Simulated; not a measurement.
# H_Br (−1) in a 60-atom cell of Na3BrO (Pm-3m)

One charge state (−1) of a hydrogen on a lattice site in Na3BrO (Pm-3m), run in a cell of 60 host atoms with 1 Br taken out and 1 H put in.

Main program and level: unnamed code; plane-wave PAW DFT, PBEsol; relaxation and single points of a defect supercell at fixed charge in a uniform background.

### 1. The structure

The cell holds 60 atoms: 36 Na, 11 Br, 12 O and 1 H. Cell: a = 10.156 Å, b = 12.847 Å, c = 9.084 Å, α = 90.0°, β = 90.0°, γ = 108.4°. It derives from Na3BrO (space group Pm-3m). Nearest the centre at fractional (0.667, 0.667, 0.500): H57 at 0.00 Å, Na36 at 3.21 Å, Na51 at 3.21 Å, Na52 at 3.21 Å, Na32 at 3.21 Å, Na24 at 3.21 Å, Na33 at 3.21 Å, Na48 at 3.21 Å. The cell carries charge −1.

Screening for the image-charge correction: ε∞ = 3.26, ε0 = 9.40, from a response run on this crystal (DFPT, PBEsol) at that run's own cell.

The cell's shortest repeat is 9.1 Å.

The total moment is held at 1 μB.

### 2. Relaxation, PBEsol

Each atom starts 0.05 Å or so off its site in a random direction: a symmetric start keeps its symmetry, and would miss off-centre moves and Jahn–Teller distortions. Forces are taken at one point at (¼, ¼, ¼). The cell holds 1 electron more than the neutral one, with a uniform background that keeps it neutral on the whole. The electron count is odd, so at least one spin is unpaired; this run locks the moment at 1 μB.

Contents of qm1_M1.relax/input.yaml:

```yaml
crystal:
  lattice:
    - [9.08406599, 4.54203299, 0.0]
    - [-9.08406599, 9.08406599, 0.0]
    - [0.0, 0.0, 9.08406599]
  atoms:
    - { symbol: Na, position: [0.16666667, 0.16666667, 0.25] }
    - { symbol: Na, position: [0.5, 0.0, 0.25] }
    - { symbol: Na, position: [0.83333333, 0.33333333, 0.25] }
    - { symbol: Na, position: [0.16666667, 0.41666667, 0.25] }
    - { symbol: Na, position: [0.5, 0.25, 0.25] }
    - { symbol: Na, position: [0.83333333, 0.08333333, 0.25] }
    - { symbol: Na, position: [0.0, 0.25, 0.0] }
    - { symbol: Na, position: [0.33333333, 0.08333333, 0.0] }
    - { symbol: Na, position: [0.66666667, 0.41666667, 0.0] }
    - { symbol: Br, position: [0.0, 0.0, 0.0] }
    - { symbol: Br, position: [0.33333333, 0.33333333, 0.0] }
    - { symbol: Br, position: [0.66666667, 0.16666667, 0.0] }
    - { symbol: O, position: [0.0, 0.25, 0.25] }
    - { symbol: O, position: [0.33333333, 0.08333333, 0.25] }
    - { symbol: O, position: [0.66666667, 0.41666667, 0.25] }
    - { symbol: Na, position: [0.16666667, 0.16666667, 0.75] }
    - { symbol: Na, position: [0.5, 0.0, 0.75] }
    - { symbol: Na, position: [0.83333333, 0.33333333, 0.75] }
    - { symbol: Na, position: [0.16666667, 0.41666667, 0.75] }
    - { symbol: Na, position: [0.5, 0.25, 0.75] }
    - { symbol: Na, position: [0.83333333, 0.08333333, 0.75] }
    - { symbol: Na, position: [0.0, 0.25, 0.5] }
    - { symbol: Na, position: [0.33333333, 0.08333333, 0.5] }
    - { symbol: Na, position: [0.66666667, 0.41666667, 0.5] }
    - { symbol: Br, position: [0.0, 0.0, 0.5] }
    - { symbol: Br, position: [0.33333333, 0.33333333, 0.5] }
    - { symbol: Br, position: [0.66666667, 0.16666667, 0.5] }
    - { symbol: O, position: [0.0, 0.25, 0.75] }
    - { symbol: O, position: [0.33333333, 0.08333333, 0.75] }
    - { symbol: O, position: [0.66666667, 0.41666667, 0.75] }
    - { symbol: Na, position: [0.16666667, 0.66666667, 0.25] }
    - { symbol: Na, position: [0.5, 0.5, 0.25] }
    - { symbol: Na, position: [0.83333333, 0.83333333, 0.25] }
    - { symbol: Na, position: [0.16666667, 0.91666667, 0.25] }
    - { symbol: Na, position: [0.5, 0.75, 0.25] }
    - { symbol: Na, position: [0.83333333, 0.58333333, 0.25] }
    - { symbol: Na, position: [0.0, 0.75, 0.0] }
    - { symbol: Na, position: [0.33333333, 0.58333333, 0.0] }
    - { symbol: Na, position: [0.66666667, 0.91666667, 0.0] }
    - { symbol: Br, position: [0.0, 0.5, 0.0] }
    - { symbol: Br, position: [0.33333333, 0.83333333, 0.0] }
    - { symbol: Br, position: [0.66666667, 0.66666667, 0.0] }
    - { symbol: O, position: [0.0, 0.75, 0.25] }
    - { symbol: O, position: [0.33333333, 0.58333333, 0.25] }
    - { symbol: O, position: [0.66666667, 0.91666667, 0.25] }
    - { symbol: Na, position: [0.16666667, 0.66666667, 0.75] }
    - { symbol: Na, position: [0.5, 0.5, 0.75] }
    - { symbol: Na, position: [0.83333333, 0.83333333, 0.75] }
    - { symbol: Na, position: [0.16666667, 0.91666667, 0.75] }
    - { symbol: Na, position: [0.5, 0.75, 0.75] }
    - { symbol: Na, position: [0.83333333, 0.58333333, 0.75] }
    - { symbol: Na, position: [0.0, 0.75, 0.5] }
    - { symbol: Na, position: [0.33333333, 0.58333333, 0.5] }
    - { symbol: Na, position: [0.66666667, 0.91666667, 0.5] }
    - { symbol: Br, position: [0.0, 0.5, 0.5] }
    - { symbol: Br, position: [0.33333333, 0.83333333, 0.5] }
    - { symbol: H, position: [0.66666667, 0.66666667, 0.5] }
    - { symbol: O, position: [0.0, 0.75, 0.75] }
    - { symbol: O, position: [0.33333333, 0.58333333, 0.75] }
    - { symbol: O, position: [0.66666667, 0.91666667, 0.75] }
  host:
    repeats: [1, 2, 2]
    atoms:
      - { symbol: Na, position: [0.16666667, 0.33333333, 0.5] }
      - { symbol: Na, position: [0.5, 0.0, 0.5] }
      # ... 13 more atoms of the perfect host
total_charge: -1
basis:
  ecutwfc: 420
  xc_grid: 2
hamiltonian:
  xc: pbesol
kpoints:
  mp_grid: { grid: [1, 1, 1], shift: [0.25, 0.25, 0.25] }
magnetization:
  spin_polarized: true
  initial_magnetization: 1
  spin_locking: { lock_magnetization: hard }
scf:
  occupations: { method: fixed }
  max_iter: 60
output:
  forces: true
  charged_corrections:
    epsilon: 3.26
    static_epsilon: 9.4
    defect_position: [0.666667, 0.666667, 0.5]
relax:
  f_tol: 0.02
  max_steps: 80
  random_displacement: { amplitude: 0.05, seed: 7695 }
checkpoint:
  write: "../qm1_M1.relax.run"
  compress: false
  write_wavefunctions: true
  write_every: 100000
```

Started as:

```console
$ dft run input.yaml --threads 4 --pin off --max-ram 7536MiB --backend cpu --events-out ev --progress --plain --runs-dir out
```

Numbers of over 12 decimals in the logs are rounded to 6 here.

The program printed:

```text
[... repeated set-up lines and file paths are left out, and long positions are rounded to six places ...]
Engine: dft, x86_64-unknown-linux-gnu
Pseudopotentials: kind: paw
Pseudopotential: Na, paw, valence charge 9, recommended cutoff 420 eV (normal), Na.paw
Pseudopotential: Br, paw, valence charge 7, recommended cutoff 420 eV (normal), Br.paw
Pseudopotential: O, paw, valence charge 6, recommended cutoff 420 eV (normal), O.paw
Pseudopotential: H, paw, valence charge 1, recommended cutoff 420 eV (normal), H.paw
Functional definition: PBEsol
  exchange = pbesol_x
  correlation = pbesol_c
Crystal: 60 atoms, lattice volume = 1124.429 Å³
Basis set: ecut = 420 eV, 22007 PW (Γ), exchange–correlation on 144×180×128 points (8 copies of the dense FFT grid, shifted against one another)
Bands: 298, of which v1, the nominal top of the filled ones, is band 238 counted from 1 (237 counted from 0)
Symmetry: 1 space group operations
k-points: 1
Non-local potential: Na, projectors of the file, l = 0: 3, l = 1: 2, l = 2: 1
Non-local potential: Br, projectors of the file, l = 0: 2, l = 1: 2, l = 2: 2
Non-local potential: O, projectors of the file, l = 0: 2, l = 1: 2, l = 2: 1
Non-local potential: H, projectors of the file, l = 0: 2, l = 1: 1
PAW form: soft (Blöchl's): semilocal exchange-correlation on the pseudo side does not see the compensation charge
PAW frozen core: Na, regenerated for the run's functional, and the local potential with it (the file was generated under x = pbe(κ = 0.804, μ = 0.219515), c = pbe(β = 0.066725))
PAW frozen core: Br, regenerated for the run's functional, and the local potential with it (the file was generated under x = pbe(κ = 0.804, μ = 0.219515), c = pbe(β = 0.066725))
PAW frozen core: O, regenerated for the run's functional, and the local potential with it (the file was generated under x = pbe(κ = 0.804, μ = 0.219515), c = pbe(β = 0.066725))
PAW one-centre angular grid: Na, 110 points (default); XC on 64 Gauss nodes
PAW one-centre angular grid: Br, 110 points (default); XC on 64 Gauss nodes
PAW one-centre angular grid: O, 110 points (default); XC on 64 Gauss nodes
PAW one-centre angular grid: H, 110 points (default); XC on 64 Gauss nodes
Starting moments: Σ|m| = 1 μB on 60 of 60 sites
Initial wavefunctions: pseudopotential atomic-orbital guess
Functional: x = pbesol(κ = 0.804, μ = 0.123457), c = pbesol(β = 0.046)
SCF iter   1: F=—  HF=-90048.327279 eV  |F-HF|=—  |Δ(HF+E_count)|=         —  Δρ=3.62e-2 (↑3.45e-2 ↓3.62e-2)  dr2=6.83e1  dr2_m=2.47e-2  M=1.000 μB ∫|m|=1.003 μB  β_m=0.30  ethr=3.10e-3  ⟨swp⟩=5.0  Hψ=1946  notcnv=0  defer=116
preconditioner: auto → Resta (q_TF=auto, 2.363 Å⁻¹)  ε∞=4.2  [insulator: Δε(μ)=0.212 eV  Ē_g=7.330 eV  n_scr=252 (ndim 8)  ℏωp=13.1 eV  f_vac=0.000  ε∞_Penn≈4.2]
spin=Collinear: Resta preconditioning applied to the charge; magnetization (m = ρ↑ − ρ↓) channel mixes plain (no charge-response kernel on spin).
SCF iter   2: F=—  HF=-90032.777815 eV  |F-HF|=—  |Δ(HF+E_count)|=    1.55e1  Δρ=2.07e-2 (↑1.93e-2 ↓2.07e-2)  dr2=2.86e1  dr2_m=9.87e-3  M=1.000 μB ∫|m|=1.002 μB  β_m=0.51  ethr=3.10e-3  ⟨swp⟩=3.0  Hψ=1119  notcnv=0  defer=114
SCF iter   3: F=—  HF=-90022.378440 eV  |F-HF|=—  |Δ(HF+E_count)|=    1.04e1  Δρ=7.92e-3 (↑7.85e-3 ↓7.92e-3)  dr2=3.50e0  dr2_m=1.31e-3  M=1.000 μB ∫|m|=1.020 μB  β_m=0.57  ethr=3.10e-3  ⟨swp⟩=3.0  Hψ=1054  notcnv=0  defer=117
SCF iter   4: F=—  HF=-90021.279805 eV  |F-HF|=—  |Δ(HF+E_count)|=    1.10e0  Δρ=3.37e-3 (↑3.27e-3 ↓3.37e-3)  dr2=1.01e0  dr2_m=2.98e-4  M=1.000 μB ∫|m|=1.030 μB  β_m=0.65  ethr=7.36e-4  ⟨swp⟩=2.0  Hψ=793  notcnv=0  defer=117
SCF iter   5: F=—  HF=-90021.041769 eV  |F-HF|=—  |Δ(HF+E_count)|=   2.38e-1  Δρ=1.09e-3 (↑1.06e-3 ↓1.09e-3)  dr2=5.37e-2  dr2_m=5.05e-5  M=1.000 μB ∫|m|=1.041 μB  β_m=0.82  ethr=2.12e-4  ⟨swp⟩=3.0  Hψ=634  notcnv=0  defer=117
SCF iter   6: F=—  HF=-90021.061469 eV  |F-HF|=—  |Δ(HF+E_count)|=   1.97e-2  Δρ=7.18e-4 (↑7.11e-4 ↓7.18e-4)  dr2=2.09e-2  dr2_m=3.90e-6  M=1.000 μB ∫|m|=1.041 μB  β_m=0.70  ethr=1.13e-5  ⟨swp⟩=2.5  Hψ=828  notcnv=0  defer=117
SCF iter   7: F=—  HF=-90021.059355 eV  |F-HF|=—  |Δ(HF+E_count)|=   2.11e-3  Δρ=2.59e-4 (↑2.59e-4 ↓2.55e-4)  dr2=2.92e-3  dr2_m=1.53e-6  M=1.000 μB ∫|m|=1.041 μB  β_m=0.66  ethr=4.41e-6  ⟨swp⟩=2.0  Hψ=655  notcnv=0  defer=117
SCF iter   8: F=—  HF=-90021.060283 eV  |F-HF|=—  |Δ(HF+E_count)|=   9.28e-4  Δρ=5.74e-5 (↑5.74e-5 ↓5.74e-5)  dr2=1.47e-4  dr2_m=2.53e-7  M=1.000 μB ∫|m|=1.041 μB  β_m=0.75  ethr=6.14e-7  ⟨swp⟩=2.0  Hψ=705  notcnv=0  defer=117
SCF iter   9: F=—  HF=-90021.060458 eV  |F-HF|=—  |Δ(HF+E_count)|=   1.75e-4  Δρ=1.86e-5 (↑1.86e-5 ↓1.86e-5)  dr2=1.76e-5  dr2_m=2.38e-8  M=1.000 μB ∫|m|=1.041 μB  β_m=0.88  ethr=3.10e-8  ⟨swp⟩=2.0  Hψ=627  notcnv=0  defer=117
SCF iter  10: F=—  HF=-90021.060479 eV  |F-HF|=—  |Δ(HF+E_count)|=   2.15e-5  Δρ=1.75e-5 (↑1.75e-5 ↓1.75e-5)  dr2=1.27e-5  dr2_m=1.74e-9  M=1.000 μB ∫|m|=1.041 μB  β_m=0.66  ethr=2.11e-9  ⟨swp⟩=4.0  Hψ=1612  notcnv=0
SCF iter  11: F=-90021.060477 eV  HF=-90021.060477 eV  |F-HF|=1.68e-7  |Δ(HF+E_count)|=   2.28e-6  Δρ=3.50e-6 (↑3.50e-6 ↓3.46e-6)  dr2=5.49e-7  dr2_m=2.00e-9  M=1.000 μB ∫|m|=1.041 μB  ethr=2.11e-9  ⟨swp⟩=3.0  Hψ=1244  notcnv=0
SCF 1 converged in 11 iterations: F = -90021.060477 eV  dr2 = 5.49e-7
  greatest PAW one-centre occupation: 0.999 electrons in one spin orbital (limit 2), on the Na atom at site 15 (counted from 0), in its partial waves of l = 0
relax step   1: F+E_penalty+E_count = -90021.06047735 eV  Δ(F+E_penalty+E_count) = +0.000e0 eV  max|allowed force component| = 3.897e-1 eV/Å  Δτ_max = 0.0000 Å  (11 SCF iters, dr2 threshold 1.00e-5 eV, accepted)
[... the SCF cycles and remarks between the steps are left out from here to the last step ...]
relax step   2: F+E_penalty+E_count = -90021.25264425 eV  Δ(F+E_penalty+E_count) = -1.922e-1 eV  max|allowed force component| = 2.897e-1 eV/Å  Δτ_max = 0.0761 Å  (7 SCF iters, dr2 threshold 9.49e-6 eV, accepted)
relax step   3: F+E_penalty+E_count = -90021.31896969 eV  Δ(F+E_penalty+E_count) = -6.633e-2 eV  max|allowed force component| = 6.886e-2 eV/Å  Δτ_max = 0.0418 Å  (6 SCF iters, dr2 threshold 5.25e-6 eV, accepted)
SCF iter   1: F=—  HF=-90021.327725 eV  |F-HF|=—  |Δ(HF+E_count)|=         —  Δρ=5.14e-4 (↑4.92e-4 ↓5.14e-4)  dr2=6.90e-3  dr2_m=9.35e-6  M=1.000 μB ∫|m|=1.042 μB  β_m=0.30  ethr=1.67e-5  ⟨swp⟩=5.0  Hψ=1041  notcnv=0  defer=117
SCF iter   2: F=—  HF=-90021.326530 eV  |F-HF|=—  |Δ(HF+E_count)|=   1.20e-3  Δρ=3.57e-4 (↑3.40e-4 ↓3.57e-4)  dr2=3.35e-3  dr2_m=4.60e-6  M=1.000 μB ∫|m|=1.041 μB  β_m=0.62  ethr=1.45e-6  ⟨swp⟩=1.0  Hψ=636  notcnv=0  defer=117
SCF iter   3: F=—  HF=-90021.325467 eV  |F-HF|=—  |Δ(HF+E_count)|=   1.06e-3  Δρ=1.22e-4 (↑1.20e-4 ↓1.22e-4)  dr2=6.45e-4  dr2_m=9.97e-8  M=1.000 μB ∫|m|=1.041 μB  β_m=0.53  ethr=7.05e-7  ⟨swp⟩=3.0  Hψ=882  notcnv=0  defer=117
SCF iter   4: F=—  HF=-90021.325353 eV  |F-HF|=—  |Δ(HF+E_count)|=   1.14e-4  Δρ=2.73e-5 (↑2.67e-5 ↓2.73e-5)  dr2=3.56e-5  dr2_m=2.35e-8  M=1.000 μB ∫|m|=1.041 μB  β_m=0.70  ethr=1.36e-7  ⟨swp⟩=2.0  Hψ=649  notcnv=0  defer=112
SCF iter   5: F=—  HF=-90021.326109 eV  |F-HF|=—  |Δ(HF+E_count)|=   7.56e-4  Δρ=6.72e-6 (↑6.52e-6 ↓6.72e-6)  dr2=3.52e-6  dr2_m=1.26e-9  M=1.000 μB ∫|m|=1.041 μB  β_m=0.80  ethr=7.51e-9  ⟨swp⟩=2.0  Hψ=649  notcnv=0  defer=112
SCF iter   6: F=—  HF=-90021.326110 eV  |F-HF|=—  |Δ(HF+E_count)|=   2.54e-7  Δρ=2.43e-6 (↑2.40e-6 ↓2.43e-6)  dr2=2.61e-7  dr2_m=1.46e-10  M=1.000 μB ∫|m|=1.041 μB  β_m=0.83  ethr=7.41e-10  ⟨swp⟩=2.0  Hψ=637  notcnv=0  defer=112
SCF iter   7: F=—  HF=-90021.326110 eV  |F-HF|=—  |Δ(HF+E_count)|=   9.05e-8  Δρ=2.49e-6 (↑2.48e-6 ↓2.49e-6)  dr2=2.56e-7  dr2_m=3.16e-11  M=1.000 μB ∫|m|=1.041 μB  β_m=0.66  ethr=2.11e-11  ⟨swp⟩=3.5  Hψ=1539  notcnv=0
SCF iter   8: F=-90021.326110 eV  HF=-90021.326110 eV  |F-HF|=3.77e-9  |Δ(HF+E_count)|=   3.40e-8  Δρ=5.23e-7 (↑5.17e-7 ↓5.23e-7)  dr2=1.26e-8  dr2_m=7.47e-12  M=1.000 μB ∫|m|=1.041 μB  ethr=2.11e-11  ⟨swp⟩=1.0  Hψ=1251  notcnv=0
SCF 4 converged in 8 iterations: F = -90021.326110 eV  dr2 = 1.26e-8
relax step   4: F+E_penalty+E_count = -90021.32610974 eV  Δ(F+E_penalty+E_count) = -7.140e-3 eV  max|allowed force component| = 1.368e-2 eV/Å  Δτ_max = 0.0159 Å  (8 SCF iters, accepted)
NSCF: frozen V_eff on 1 k-points
the band table was solved once a step of the walk had ended and its energy, with any forces and stress, was formed, with the checks that follow a solve (2529 applications of the Hamiltonian). They found nothing against the state; [...]
SCF converged after 8 iterations
Stability checked in part: among states of this total moment the steps that led to this state did not find it unstable. No probe was made; neither looks for a lower state of another moment (fixed_total_moment; see scf.lower_state_search)
Magnetization: 1.0000 μB (238.0000 up, 237.0000 down)
Absolute magnetization: 1.0456 μB (∫|ρ↑−ρ↓|, with the PAW one-centre terms)
Spin contamination: 0.0006 ħ² per cell (⟨S²⟩ above its minimum at these occupations)
Per-site moments (μB) at R_I (Å): [(0.00360499, 0.937466), (0.00234869, 0.937721), (0.00287831, 0.937199), [... 57 left out ...]
Free energy (F): -90021.326110 eV
Harris-Foulkes:  -90021.326110 eV  (|F-HF|=3.77e-9)
Internal energy: -90021.326110 eV  (E = F + TS)
E sigma→0 (E₀):  -90021.326110 eV
Fermi energy:    6.013688 (↑ 6.013688, ↓ 3.269679) eV
--- Per-component energies (eV) ---
  E_band       = -7671.546361
  E_kinetic    = 7948.197883
  E_local      = -54250.070878  (includes V_loc(G=0)·N_el)
  E_nonlocal   = 5539.569719
  E_hartree    = 19569.981661
  E_xc         = -5172.808115
  E_vxc        = -4103.621848  (∫ρ·V_xc dr)
  E_paw        = -35175.273290  (= ΣΔE_a)
  E_vpaw       = -1945.614229  (= ΣTr[D̂ρ^β])
  E_aug_tail   = 0.027297  (compensation charges beyond the density's cutoff)
  E_ewald      = -28484.357791
  E_core_change = 3.407404  (= ΣΔE_core)
  E_smearing   = -0.000000  (= −TS)
  E_closure    = 0.000000  (closes the sum)
  E_deformation_potential = -11.192687  (in the stress; not in F)
  Σ components = -90021.326110   (vs F -90021.326110, Δ=0.00e0)
--- Forces (eV/Å), atoms counted from 1 ---
  atom   1  Na     0.00256178     0.00248174    -0.00350873
  atom   2  Na     0.00113324     0.00040808     0.00473064
  [... 21 atoms left out ...]
  atom  24  Na     0.00618947    -0.00504443    -0.00184494
  [... 7 atoms left out ...]
  atom  32  Na    -0.00069258    -0.00704656    -0.00641991
  atom  33  Na    -0.00633889    -0.00554401     0.00203112
  [... 2 atoms left out ...]
  atom  36  Na    -0.00848910    -0.00219182     0.00281724
  [... 10 atoms left out ...]
  atom  47  Na    -0.00101280     0.00097410    -0.00035203
  atom  48  Na     0.00366833    -0.01135784     0.00524590
  [... 2 atoms left out ...]
  atom  51  Na     0.00207901    -0.00082725     0.00960547
  atom  52  Na     0.00122406     0.00186687     0.00160333
  [... 1 atom left out ...]
  atom  54  Na    -0.00297573    -0.00014857     0.00131260
  [... 2 atoms left out ...]
  atom  57  H     -0.00202558     0.00303556     0.00047255
  [... 3 atoms left out ...]
  max |Σ_I F_I| component: 1.89e-5 eV/Å
--- Charged-cell corrections in eV (Makov–Payne, q = -1.000 e, ε = 9.400) ---
  F (periodic)     = -90021.326110  (uncorrected; the corrections below are reported, never added to it)
  E_corr1          = +0.204511  (monopole, q²α_M/2εL)
  F Makov-Payne    = -90021.121598  (F + E_corr1; no measured alignment; for a localised charge, not one spread in a band: unchecked)
  no potential alignment in this run, which stands beside a crystal: run the host's input off dft write-host-input, and read the two finished runs by dft place-levels (neither reads a slab, a wire or a sheet, whose cell leaves a vacuum)
--- Band table (eV) ---
  k-point 0 ↑: bands = ["-46.6541", "-46.6513", "-46.6427", "-46.6392", [... 290 left out ...] "10.9444", "10.9622", "11.0025", "11.0323"]
  k-point 0 ↓: bands = ["-46.6524", "-46.6497", "-46.6406", "-46.6370", [... 290 left out ...] "11.0042", "11.0241", "11.0610", "11.0901"]
--- Relaxed structure (4 steps of the walk, 4 accepted, 0 SCFs on fresh bases) ---
  F+E_penalty+E_count = -90021.32610974 eV   max|allowed force component| = 1.368e-2 eV/Å
  atoms:
    - { symbol: Na, position: [0.165976, 0.166695, 0.250189] }
    - { symbol: Na, position: [0.499866, 8.13577980057767e-5, 0.250095] }
    [... 21 atoms left out ...]
    - { symbol: Na, position: [0.665679, 0.420315, 0.499691] }
    [... 7 atoms left out ...]
    - { symbol: Na, position: [0.502307, 0.503105, 0.253878] }
    - { symbol: Na, position: [0.830681, 0.830971, 0.254750] }
    [... 2 atoms left out ...]
    - { symbol: Na, position: [0.832617, 0.583658, 0.251533] }
    [... 10 atoms left out ...]
    - { symbol: Na, position: [0.500890, 0.501758, 0.746872] }
    - { symbol: Na, position: [0.831673, 0.832350, 0.745539] }
    [... 2 atoms left out ...]
    - { symbol: Na, position: [0.831197, 0.584736, 0.746933] }
    - { symbol: Na, position: [-0.005725, 0.748848, 0.500067] }
    [... 1 atom left out ...]
    - { symbol: Na, position: [0.666268, 0.912946, 0.500177] }
    [... 2 atoms left out ...]
    - { symbol: H, position: [0.667371, 0.669006, 0.499361] }
    [... 3 atoms left out ...]
```

It took 74 s on 4 threads of Intel Xeon 6975P-C (Granite Rapids), shared host; peak memory 3.6 GiB.

The steps of the relaxation:

```csv
step,energy less that of the first step (eV),largest force component (eV/Å)
1,0.0000,0.3897
2,-0.1922,0.2897
3,-0.2585,0.0689
4,-0.2656,0.0137
```

The atoms that moved most (Å, from the sites as typed, ahead of the random displacement, the mean shift of all atoms taken out):

```csv
atom,dx,dy,dz,length
Na33,0.004,-0.034,0.044,0.056
Na53,0.040,0.038,-0.003,0.055
Na32,-0.001,0.038,0.036,0.052
Na54,0.036,-0.036,0.002,0.052
Na52,-0.035,-0.037,0.001,0.051
Na24,-0.036,0.028,-0.002,0.045
Na48,0.000,-0.017,-0.040,0.043
Na51,-0.026,0.002,-0.027,0.038
```

The largest force component ends at 0.0137 eV/Å, within the tolerance of 0.02 eV/Å. The energy fell by 0.27 eV, counted from the randomly displaced start.

Neighbours of H57 at the end:

| atom | distance (Å) |
| --- | --- |
| Na33 | 3.136 |
| Na54 | 3.137 |
| Na52 | 3.150 |
| Na48 | 3.158 |
| Na53 | 3.167 |
| Na32 | 3.173 |
| Na35 | 3.176 |
| Na50 | 3.179 |
| Na51 | 3.184 |
| Na24 | 3.189 |
| Na47 | 3.199 |
| Na36 | 3.202 |

[end of part 1 of 2]

[Logs are printed without paths, hosts, clocks, repeated set-up lines and the standing remarks that a program may print on its own settings, such as how far it seeks lower states.]

[Hosts, paths, dates, database ids (printed as entryN), source tags and the programs' standing remarks are cut or masked in the printed files.]

[A defect's name tells the site on which it was built; relaxed atoms can leave that site.]

[For some hosts the program warned that the k-mesh of the response run may be too coarse for force constants and the static dielectric constant; such warnings are not shown here.]
